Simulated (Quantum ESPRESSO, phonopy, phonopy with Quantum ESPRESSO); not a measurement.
# BeSe (F-43m): phonons against volume, part 8 of 8

Aim: how the vibrations of BeSe shift with volume, and the expansion that follows.

Experimental results on record:
- bulk modulus 92 GPa near room temperature (given in “High-Throughput Prediction of Finite-Temperature Properties using the Quasi-Harmonic Approximation”, 2016, arXiv:1603.06924)

Quantum ESPRESSO 7.5; DFT PBE, scalar-relativistic, plane waves, GBRV ultrasoft pseudopotentials.

So far. Step 25 (Self-consistent run, V/V0 1.045): The run ends at a pressure of -3.02 GPa. Step 26 (Born charges and dielectric tensor): The Born charges sum to zero within 0.0037 e; the rest is removed before use. Acoustic frequencies in this log differ from zero by the error of the sum rule, which ph.x does not impose.

The database entry behind the starting cell differs from later determinations by our own check (about 1.3 % short), so it need not match the best structure at ambient conditions.

## (27) Forces on a displaced cell

One atom (for the harmonic constants) or a pair of atoms (for the cubic ones) is moved by a few hundredths of an ångström; the forces on all atoms give a column of force constants. The threshold is tight because the forces are small.

System of this step: BeSe. It takes space group Cm (No. 8, monoclinic). Conventional cell: a = 12.877 Å, b = 7.435 Å, c = 7.435 Å, α = 90.00°, β = 125.26°, γ = 90.00°. Be has 4 Se at 2.26 to 2.29 Å nearest. Nearest to Be lie 4 Se at 2.28 Å. Be has 4 Se at 2.28 Å nearest. Be has 4 Se at 2.28 Å nearest. Farther neighbours and most contacts between anions are not listed.

Contents of disp-00001.in:

```
&control
   calculation = 'scf'
   prefix = 'x'
   outdir = './tmp'
   pseudo_dir = './pseudo'
   tprnfor = .true.
   disk_io = 'none'
/
&system
   ibrav = 0
   nat = 16
   ntyp = 2
   ecutwfc = 45.0
   ecutrho = 270.0
   occupations = 'fixed'
   nbnd = 42
/
&electrons
   conv_thr = 1.0d-11
   mixing_beta = 0.7
   electron_maxstep = 100
/
ATOMIC_SPECIES
 Be      9.0122  Be.upf
 Se     78.9710  Se.upf
CELL_PARAMETERS angstrom
     0.000000000    5.257003391    5.257003391
     5.257003391    0.000000000    5.257003391
     5.257003391    5.257003391    0.000000000
ATOMIC_POSITIONS crystal
 Be     0.002690152   0.000000000   0.000000000
 Be     0.500000000   0.000000000   0.000000000
 Be     0.000000000   0.500000000   0.000000000
 Be     0.500000000   0.500000000   0.000000000
 Be     0.000000000   0.000000000   0.500000000
 Be     0.500000000   0.000000000   0.500000000
 Be     0.000000000   0.500000000   0.500000000
 Be     0.500000000   0.500000000   0.500000000
 Se     0.125000000   0.125000000   0.125000000
 Se     0.625000000   0.125000000   0.125000000
 Se     0.125000000   0.625000000   0.125000000
 Se     0.625000000   0.625000000   0.125000000
 Se     0.125000000   0.125000000   0.625000000
 Se     0.625000000   0.125000000   0.625000000
 Se     0.125000000   0.625000000   0.625000000
 Se     0.625000000   0.625000000   0.625000000
K_POINTS automatic
 3 3 3 0 0 0
```

Command:

```bash
OMP_NUM_THREADS=1 mpirun -n 4 pw.x -nk 4 -in disp-00001.in > disp-00001.out
```

What it wrote:

```text
[banner, memory and clock lines left out]
Program PWSCF v.7.5

     Message from routine setup:
     using ibrav=0 with symmetry is DISCOURAGED, use correct ibrav instead

     G-vector sticks info

     bravais-lattice index     =            0
     lattice parameter (alat)  =      14.0492  a.u.
     unit-cell volume          =    1960.8364 (a.u.)^3
     number of atoms/cell      =           16
     number of atomic types    =            2
     number of electrons       =        80.00
[...]
atom    1 type  1   force =    -0.00014728   -0.00382740   -0.00382740
     atom    2 type  1   force =     0.00002136    0.00059399    0.00059399
     atom    3 type  1   force =     0.00028633   -0.00045725    0.00030877
[...]
atom   15 type  2   force =    -0.00001556   -0.00000433   -0.00000433
     atom   16 type  2   force =     0.00001552   -0.00000311   -0.00000311

     Total force =     0.006452     Total SCF correction =     0.000002
     Message from routine punch:
     Nothing written, as per user request (disk_io='none')
[key lines of the parts left out:]
!    total energy              =    -575.71831649 Ry
convergence has been achieved in  13 iterations
```

Run time: 65 s. Hardware: 4 MPI ranks of Arm Neoverse V2, shared host; 4.3 min of CPU time.

## (28) Lattice dynamics at this volume, V/V0 1.045

This step: DFT PBE, scalar-relativistic, plane waves, GBRV ultrasoft pseudopotentials (phonopy with Quantum ESPRESSO 4.10.0 / 7.5).

The job ended after 65 s (8 threads).

Phonopy, LO-TO term from ph.x's tensors. The phonon branches at the labelled points (cm⁻¹):

| point | branch 1 | branch 2 | branch 3 | branch 4 | branch 5 | branch 6 |
| --- | --- | --- | --- | --- | --- | --- |
| Γ | 0 | 0 | 0 | 462 | 462 | 537 |
| halfway | 95 | 95 | 150 | 436 | 436 | 554 |
| X | 141 | 141 | 206 | 405 | 405 | 571 |
| halfway | 138 | 152 | 203 | 409 | 416 | 560 |
| U | 130 | 170 | 193 | 419 | 444 | 530 |
| jump to K | 130 | 170 | 193 | 419 | 444 | 530 |
| halfway | 80 | 115 | 155 | 450 | 453 | 525 |
| Γ | 0 | 0 | 0 | 462 | 462 | 537 |
| halfway | 70 | 70 | 146 | 453 | 453 | 531 |
| L | 100 | 100 | 206 | 443 | 443 | 526 |
| halfway | 119 | 146 | 198 | 430 | 468 | 506 |
| W | 154 | 162 | 189 | 409 | 489 | 495 |
| halfway | 148 | 149 | 199 | 407 | 431 | 549 |
| X | 141 | 141 | 206 | 405 | 405 | 571 |

The phonon branches as a text plot (rows in cm⁻¹):

```
    559 |     ***********                                    ****
    536 |*****           **     ********************
    512 |                  *  **                    ****   **
    488 |                   **                         ****
    464 |****              *  ***************        **    **
    440 |    ***         ** *******          **********      *
    416 |       ************                           **********
    393 |
    369 |
    345 |
    321 |
    298 |
    274 |
    250 |
    226 |
    202 |         *********                    *********    *****
    178 |       **        ******             **         ****
    155 |     **      ****  **  *           *         **********
    131 |         **********  ** **                  * **       *
    107 |    *  **          *****          *    *******
     83 |  *****                *****    **  ***
     60 |  **                    ****      **
     36 | *                        ***  ***
     12 |*                           ****
         Γ           X  U|K            Γ         L        W     X
```

No mode is imaginary beyond numerical noise along the path. The highest zone-centre mode (no LO–TO term) moved by -6.2 % for a volume change of +4.5 %.

The time given is that of the 2 pw.x runs on displaced cells behind this step.

## (29) Ground state at this cell, V/V0 1.06

A tight ground state at this cell gives the energy of this member; its pressure is the stress at this cutoff, which can carry an offset from the finite basis.

This step: DFT PBE, scalar-relativistic, plane waves, GBRV ultrasoft pseudopotentials (Quantum ESPRESSO 7.5).

System of this step: BeSe. The structure is cubic, space group F-43m (No. 216). The conventional cell has a = 5.282 Å, b = 5.282 Å, c = 5.282 Å, α = 90.00°, β = 90.00°, γ = 90.00°. Be has 4 Se at 2.29 Å nearest. Nearest to Se lie 4 Be at 2.29 Å. Farther neighbours and most contacts between anions are not listed.

Contents of scf.in:

```
&control
   calculation = 'scf'
   prefix = 'x'
   outdir = './tmp'
   pseudo_dir = './pseudo'
   tprnfor = .true.
   tstress = .true.
/
&system
   ibrav = 0
   nat = 2
   ntyp = 2
   ecutwfc = 45.0
   ecutrho = 270.0
   occupations = 'fixed'
   nbnd = 7
/
&electrons
   conv_thr = 1.0d-12
   mixing_beta = 0.7
   electron_maxstep = 100
/
ATOMIC_SPECIES
 Be      9.0122  Be.upf
 Se     78.9710  Se.upf
CELL_PARAMETERS angstrom
     0.000000000    2.641018559    2.641018559
     2.641018559    0.000000000    2.641018559
     2.641018559    2.641018559    0.000000000
ATOMIC_POSITIONS crystal
 Be     0.000000000   0.000000000   0.000000000
 Se     0.250000000   0.250000000   0.250000000
K_POINTS automatic
 8 8 8 0 0 0
```

Command:

```bash
OMP_NUM_THREADS=1 mpirun -n 8 pw.x -nk 8 -in scf.in > scf.out
```

What it wrote:

```text
[banner, memory and clock lines left out]
Program PWSCF v.7.5

     Message from routine setup:
     using ibrav=0 with symmetry is DISCOURAGED, use correct ibrav instead

     G-vector sticks info

     bravais-lattice index     =            0
     lattice parameter (alat)  =       7.0581  a.u.
     unit-cell volume          =     248.6228 (a.u.)^3
     number of atoms/cell      =            2
     number of atomic types    =            2
     number of electrons       =        10.00
[...]
atom    2 type  2   force =     0.00000000    0.00000000    0.00000000

     Total force =     0.000000     Total SCF correction =     0.000000

     Computing stress (Cartesian axis) and pressure

          total   stress  (Ry/bohr**3)                   (kbar)     P=      -38.93
  -0.00026462  -0.00000000   0.00000000          -38.93       -0.00        0.00
  -0.00000000  -0.00026462  -0.00000000           -0.00      -38.93       -0.00
   0.00000000  -0.00000000  -0.00026462            0.00       -0.00      -38.93

     XML data file, charge density, pseudopotentials, collected wavefunctions
[key lines of the parts left out:]
!    total energy              =     -71.96423786 Ry
convergence has been achieved in   9 iterations
```

The job ended after 2.1 s (8 MPI ranks).

The run ends at a pressure of -3.89 GPa.

## (30) Zone-centre response

In a polar crystal the Born charges and ε∞ give the long-range dipole term that a finite supercell misses. They are those of this k-mesh and were not tested on a denser one; where the gap is small they converge slowly, and the LO modes with them.

Contents of ph.in:

```
phonons
&inputph
   prefix = 'x'
   outdir = './tmp'
   fildyn = 'x.dyn'
   tr2_ph = 1.0d-18
   epsil = .true.
/
0.000000000 0.000000000 0.000000000
```

scf.in is that of step 29.

Command:

```bash
OMP_NUM_THREADS=1 mpirun -n 8 ph.x -nk 8 -in ph.in > ph.out
```

What it wrote:

```text
[banner, memory and clock lines left out]
Program PHONON v.7.5

     ./tmp/x.save/

     IMPORTANT: XC functional enforced from input :
     Exchange-correlation= PBE
                           (   1   4   3   4   0   0   0)
     Any further DFT definition will be discarded
     Please, verify this is what you really want

     G-vector sticks info

     Reading collected, re-writing distributed wavefunctions in ./tmp/

     Number and degeneracy of irreps per q-point
       N         xq(1)         xq(2)         xq(3)   N irreps
[...]
freq (    1) =       0.221229 [THz] =       7.379414 [cm-1]
     freq (    2) =       0.221229 [THz] =       7.379414 [cm-1]
     freq (    3) =       0.221229 [THz] =       7.379414 [cm-1]
     freq (    4) =      13.595383 [THz] =     453.493164 [cm-1]
     freq (    5) =      13.595383 [THz] =     453.493164 [cm-1]
     freq (    6) =      13.595383 [THz] =     453.493164 [cm-1]
 **************************************************************************

     Mode symmetry, T_d (-43m)  point group:

     freq (   1-   3) =          7.4  [cm-1]   --> T_2  G_15 P_4   I+R
     freq (   4-   6) =        453.5  [cm-1]   --> T_2  G_15 P_4   I+R
```

The job ended after 22 s (8 MPI ranks; 2.9 min of CPU time).

The Born charges sum to zero within 0.0037 e; the rest is removed before use. Acoustic frequencies in this log differ from zero by the error of the sum rule, which ph.x does not impose.

## (31) Forces on a displaced cell

One atom (for the harmonic constants) or a pair of atoms (for the cubic ones) is moved by a few hundredths of an ångström; the forces on all atoms give a column of force constants. The threshold is tight because the forces are small.

System of this step: BeSe. The structure is monoclinic, space group Cm (No. 8). Conventional cell: a = 12.938 Å, b = 7.470 Å, c = 7.470 Å, α = 90.00°, β = 125.26°, γ = 90.00°. Nearest to Be lie 4 Se at 2.27 to 2.30 Å. Nearest to Be lie 4 Se at 2.29 Å. Be has 4 Se at 2.29 Å nearest. Nearest to Be lie 4 Se at 2.29 Å. Farther neighbours and most contacts between anions are not listed.

disp-00001.in: that of step 27 with these lines changed.

```diff
@@ -26,7 +26,7 @@
 CELL_PARAMETERS angstrom
-     0.000000000    5.257003391    5.257003391
-     5.257003391    0.000000000    5.257003391
-     5.257003391    5.257003391    0.000000000
+     0.000000000    5.282037118    5.282037118
+     5.282037118    0.000000000    5.282037118
+     5.282037118    5.282037118    0.000000000
 ATOMIC_POSITIONS crystal
- Be     0.002690152   0.000000000   0.000000000
+ Be     0.002677402   0.000000000   0.000000000
  Be     0.500000000   0.000000000   0.000000000
```

Command:

```bash
OMP_NUM_THREADS=1 mpirun -n 4 pw.x -nk 4 -in disp-00001.in > disp-00001.out
```

What it wrote:

```text
[banner, memory and clock lines left out]
Program PWSCF v.7.5

     Message from routine setup:
     using ibrav=0 with symmetry is DISCOURAGED, use correct ibrav instead

     G-vector sticks info

     bravais-lattice index     =            0
     lattice parameter (alat)  =      14.1161  a.u.
     unit-cell volume          =    1988.9824 (a.u.)^3
     number of atoms/cell      =           16
     number of atomic types    =            2
     number of electrons       =        80.00
[...]
atom    1 type  1   force =    -0.00013926   -0.00367379   -0.00367379
     atom    2 type  1   force =     0.00002470    0.00059027    0.00059027
     atom    3 type  1   force =     0.00028514   -0.00045354    0.00030599
[...]
atom   15 type  2   force =    -0.00001491   -0.00000398   -0.00000398
     atom   16 type  2   force =     0.00001531   -0.00000237   -0.00000237

     Total force =     0.006180     Total SCF correction =     0.000003
     Message from routine punch:
     Nothing written, as per user request (disk_io='none')
[key lines of the parts left out:]
!    total energy              =    -575.71179723 Ry
convergence has been achieved in  13 iterations
```

Elapsed: 59 s, on 4 MPI ranks; 3.9 min of CPU time.

## (32) Lattice dynamics at this volume, V/V0 1.06

This step: DFT PBE, scalar-relativistic, plane waves, GBRV ultrasoft pseudopotentials (phonopy with Quantum ESPRESSO 4.10.0 / 7.5).

Elapsed: 61 s, on 8 threads.

No mode is imaginary beyond numerical noise along the path. The highest zone-centre mode (no LO–TO term) moved by -8.1 % for a volume change of +6.0 %.

The time given is that of the 2 pw.x runs on displaced cells behind this step.

## (33) How the modes move with volume

This step: DFT PBE, scalar-relativistic, plane waves, GBRV ultrasoft pseudopotentials (phonopy 4.10.0).

Numbers from this step:

```yaml
share_of_modes_with_a_negative_grueneisen_parameter: 0.17
```

Mean Grüneisen, by row:

| T (K) | heat-capacity-weighted mean | root mean square |
| --- | --- | --- |
| 50 | 0.159 | 0.442 |
| 100 | 0.367 | 0.659 |
| 200 | 0.686 | 0.963 |
| 300 | 0.806 | 1.056 |
| 500 | 0.875 | 1.106 |
| 800 | 0.9 | 1.123 |

Mean mode Grueneisen parameter against wavenumber:

| wavenumber (cm⁻¹) | mean mode Grueneisen parameter |
| --- | --- |
| 10 | - |
| 30 | -0.132 |
| 70 | -0.0436 |
| 90 | -0.0272 |
| 129 | 0.0948 |
| 149 | 0.302 |
| 169 | 0.526 |
| 209 | 1.04 |
| 229 | - |
| 249 | - |
| 288 | - |
| 308 | - |
| 348 | - |
| 368 | - |
| 388 | - |
| 428 | - |
| 448 | 1.83 |
| 468 | 1.67 |
| 507 | 1.4 |
| 527 | 1.28 |
| 567 | 1.06 |
| 587 | 1.02 |

Volume series, by row:

| V/V0 | V (Å³/atom) | pressure (GPa) | E - E0 (meV/atom) | gap (eV) | zero-point energy (meV/atom) | lowest on the path (cm⁻¹) | highest at Gamma without the LO-TO term (cm⁻¹) |
| --- | --- | --- | --- | --- | --- | --- | --- |
| 0.97 | 16.86 | 2.468 | 4.064 | 2.603 | 62.16 | 0 | 514.5 |
| 0.985 | 17.12 | 1.203 | 1.026 | 2.637 | 61 | 0 | 503.4 |
| 1 | 17.38 | 0.029 | 0 | 2.669 | 59.88 | 0 | 492.8 |
| 1.015 | 17.64 | -1.062 | 0.813 | 2.7 | 58.8 | 0 | 482.5 |
| 1.03 | 17.9 | -2.076 | 3.343 | 2.729 | 57.73 | 0 | 472.4 |
| 1.045 | 18.16 | -3.018 | 7.465 | 2.757 | 56.69 | 0 | 462.5 |
| 1.06 | 18.42 | -3.893 | 13.06 | 2.783 | 55.66 | 0 | 452.9 |

Optical frequency at Gamma without the LO-TO term, mode 4 against V/V0:

| V/V0 | optical frequency at Gamma without the LO-TO term, mode 4 (cm⁻¹) |
| --- | --- |
| 0.9700 | 514 |
| 0.9850 | 503 |
| 1.0000 | 493 |
| 1.0150 | 482 |
| 1.0300 | 472 |
| 1.0450 | 462 |
| 1.0600 | 453 |

Grüneisen at points, by row:

| point | branch | frequency (cm⁻¹) | mode Grüneisen parameter |
| --- | --- | --- | --- |
| Γ | 4 | 492.8 | 1.42 |
| Γ | 6 | 560.8 | 0.98 |
| X | 1 | 139.9 | -0.17 |
| X | 3 | 216.6 | 1.1 |
| X | 4 | 442.2 | 1.91 |
| X | 6 | 596.6 | 0.99 |
| U | 1 | 129.6 | -0.19 |
| U | 2 | 172.6 | 0.26 |
| U | 3 | 203 | 1.12 |
| U | 4 | 454.3 | 1.8 |
| U | 5 | 477.1 | 1.6 |
| U | 6 | 557.6 | 1.15 |
| K | 1 | 129.6 | -0.19 |
| K | 2 | 172.6 | 0.26 |
| K | 3 | 203 | 1.12 |
| K | 4 | 454.3 | 1.8 |
| K | 5 | 477.1 | 1.6 |
| K | 6 | 557.6 | 1.15 |
| L | 1 | 99.4 | -0.24 |
| L | 3 | 216.3 | 1.01 |
| L | 4 | 476.7 | 1.61 |
| L | 6 | 552.3 | 1.13 |
| W | 1 | 156.4 | 0.21 |
| W | 2 | 162.7 | 0.08 |
| W | 3 | 198.8 | 1.16 |
| W | 4 | 445.7 | 1.88 |
| W | 5 | 517.6 | 1.28 |
| W | 6 | 525.8 | 1.37 |

## (34) Quasi-harmonic fit by phonopy

This step gave:

```
volume expansion coefficient at 300 K : 21.54 1e-6/K
isothermal bulk modulus at 300 K      : 72.49 GPa
C_P at 300 K                          : 20.07 J/mol-atom/K
Grüneisen parameter at 300 K          : 0.829
```

Table of energy (each curve on its own zero) by volume; values in meV/atom:

| volume (Å³/atom) | static | F at 0 K | F at 300 K | F at 900 K |
| --- | --- | --- | --- | --- |
| 16.857 | 4.06 | 7.39 | 8.43 | 14.2 |
| 17.118 | 1.03 | 3.18 | 3.9 | 7.72 |
| 17.378 | 0 | 1.04 | 1.42 | 3.37 |
| 17.639 | 0.81 | 0.76 | 0.8 | 0.85 |
| 17.900 | 3.34 | 2.22 | 1.88 | -0.01 |
| 18.160 | 7.46 | 5.3 | 4.58 | 0.74 |
| 18.421 | 13.1 | 9.88 | 8.76 | 2.95 |

Phonopy-qha, vinet fit of F(V) at each temperature; no electronic free energy. Qha vinet, by row:

| T (K) | fitted volume (Å³/atom) | alpha_V (1e-6/K) | B_T (GPa) | C_P (J/mol-atom/K) | Grueneisen |
| --- | --- | --- | --- | --- | --- |
| 100 | 17.55 | 4.84 | 73.92 | 9.383 | 0.4028 |
| 150 | 17.56 | 9.91 | 73.68 | 13.17 | 0.5864 |
| 200 | 17.57 | 14.83 | 73.34 | 16.22 | 0.7107 |
| 250 | 17.58 | 18.69 | 72.93 | 18.47 | 0.7845 |
| 300 | 17.6 | 21.54 | 72.49 | 20.07 | 0.8292 |
| 350 | 17.62 | 23.65 | 72.02 | 21.22 | 0.858 |
| 400 | 17.64 | 25.24 | 71.54 | 22.06 | 0.8777 |
| 450 | 17.66 | 26.48 | 71.05 | 22.69 | 0.8919 |
| 500 | 17.69 | 27.49 | 70.54 | 23.17 | 0.9026 |
| 550 | 17.71 | 28.32 | 70.03 | 23.55 | 0.9111 |
| 600 | 17.74 | 29.03 | 69.51 | 23.86 | 0.918 |
| 650 | 17.76 | 29.66 | 68.98 | 24.12 | 0.9239 |
| 700 | 17.79 | 30.23 | 68.44 | 24.33 | 0.929 |
| 750 | 17.82 | 30.76 | 67.89 | 24.52 | 0.9337 |
| 800 | 17.85 | 31.25 | 67.34 | 24.68 | 0.9379 |
| 850 | 17.87 | 31.72 | 66.78 | 24.82 | 0.9418 |

The volume expansion coefficient, phonopy-qha, Vinet by temperature:

| temperature (K) | volume expansion coefficient, phonopy-qha, Vinet (1e-6/K) |
| --- | --- |
| 75 | 2.76 |
| 100 | 4.84 |
| 125 | 7.28 |
| 150 | 9.91 |
| 175 | 12.5 |
| 200 | 14.8 |
| 225 | 16.9 |
| 250 | 18.7 |
| 275 | 20.2 |
| 300 | 21.5 |
| 325 | 22.7 |
| 350 | 23.6 |
| 375 | 24.5 |
| 400 | 25.2 |
| 425 | 25.9 |
| 450 | 26.5 |
| 475 | 27.0 |
| 500 | 27.5 |
| 525 | 27.9 |
| 550 | 28.3 |
| 575 | 28.7 |
| 600 | 29.0 |
| 625 | 29.4 |
| 650 | 29.7 |
| 675 | 29.9 |
| 700 | 30.2 |
| 725 | 30.5 |
| 750 | 30.8 |
| 775 | 31.0 |
| 800 | 31.2 |
| 825 | 31.5 |
| 850 | 31.7 |
| 875 | 31.9 |

The fit gives a volume expansion of 21.5 × 10⁻⁶/K at 300 K.

## (35) Results

```json
{"volume expansion coefficient at 300 K": "21.54 1e-6/K", "isothermal bulk modulus at 300 K": "72.49 GPa", "C_P at 300 K": "20.07 J/mol-atom/K", "Grüneisen parameter at 300 K": "0.829", "mean mode Grüneisen parameter at 300 K": "0.806"}
```

What this shows: Near room temperature BeSe expands by 21.5 × 10⁻⁶/K in volume by PBE, with C_P = 20.1 J/(mol K) per mole of atoms and B_T = 72.5 GPa. The q-mesh is coarse, and the expansion can converge slowly with it. C_P at room temperature is 80 % of the classical 3R an atom, so the stiffest modes are still partly frozen out. A measured bulk modulus near room temperature is 92 GPa (arXiv:1603.06924); the calculated 72.5 GPa differs by -21 %. The table does not say whether its value is isothermal or adiabatic. The heat-capacity-weighted Grüneisen parameter goes from 0.159 at 50 K to 0.9 at 800 K; 17 % of the modes stiffen on expansion. Weighting γ by the density of states and each mode's heat capacity at 300 K, modes below 200 cm⁻¹ give about 16 % of the sum of γC that drives the expansion, those up to 400 cm⁻¹ 11 % and the rest 73 %. Among the labelled points γ is largest for branch 4 at X (442 cm⁻¹, 1.9) and most negative for branch 1 at L (99.4 cm⁻¹, -0.24). The supercell is small: only its own wavevectors are exact, and branches between them are interpolated and can be misplaced.

[Logs are printed without paths, hosts, clocks, repeated set-up lines and the standing remarks that a program may print on its own settings, such as how far it seeks lower states.]

[Hosts, paths, dates, database ids (printed as entryN), source tags and the programs' standing remarks are cut or masked in the printed files.]

[A step with changed settings may run another functional than the one named; its input shows which.]

[Of the runs on displaced cells, only some may be shown.]
